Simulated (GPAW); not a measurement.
Two runs on MgSe (Fm-3m).

The database entry behind the starting cell differs from later determinations by our own check (0.1 to 0.3 % short, probably kX units), so it need not match the best structure at ambient conditions.

```xyz
2
Lattice="0.0000 2.7255 2.7255 2.7255 0.0000 2.7255 2.7255 2.7255 0.0000" Properties=species:S:1:pos:R:3 pbc="T T T"
Mg    0.0000    0.0000    0.0000
Se    2.7255    2.7255    2.7255
```

The cell and positions come from the Crystallography Open Database and are kept as given unless a step says otherwise.

The first (GPAW, G0W0 on PBE, PAW, 4×4×4 mesh, 168 bands, screening to 150 eV, Godby-Needs plasmon pole) moved the gap on the mesh from 1.82 eV to 2.96 eV.

What gap does the second give (GPAW, G0W0 on PBE, PAW, 4×4×4 mesh, 168 bands, screening to 150 eV, full frequency, Hilbert transform)?

2.98 eV, that is +0.02 eV from the first. These two treatments agree here; that need not hold for other pole counts or grids.

These stock PAW sets were not made for GW; the filled d or f shell of Se lies in the frozen core, which bears on start and correction.

In the G0W0 run levels were corrected at 2 k points alone, so a gap called «on the mesh» is the least over those, and an edge elsewhere would be missed.

Measured cost of this study's runs, whether or not they are used above (GPAW, PBE, MgSe, 2 atoms, cutoff 450 eV), all on 4 MPI ranks of Arm Neoverse V2, shared host:

| run | k-mesh | bands | screening cutoff | frequencies | wall time |
| --- | --- | --- | --- | --- | --- |
| SCF | 8×8×8 | – | – | – | 3.6 s |
| states at fixed density | 4×4×4 | 373 | – | – | 4.4 s |
| G0W0 | 4×4×4 | 168 | 150 eV | plasmon pole | 26 s |
| G0W0 | 4×4×4 | 168 | 150 eV | full frequency | 66 s |

Each time is that of one step. Some steps read the files of earlier runs, which need not all be listed here.

[Paths, hosts, dates, memory and timing lines, banners, echoed tables and standing remarks are left out of the program output.]

[Logs are printed without paths, hosts, clocks, repeated set-up lines and the standing remarks that a program may print on its own settings, such as how far it seeks lower states.]

[Runs of the session that timed out or met a known fault of the program may be left out.]

[Hosts, paths, dates, database ids (printed as entryN), source tags and the programs' standing remarks are cut or masked in the printed files.]
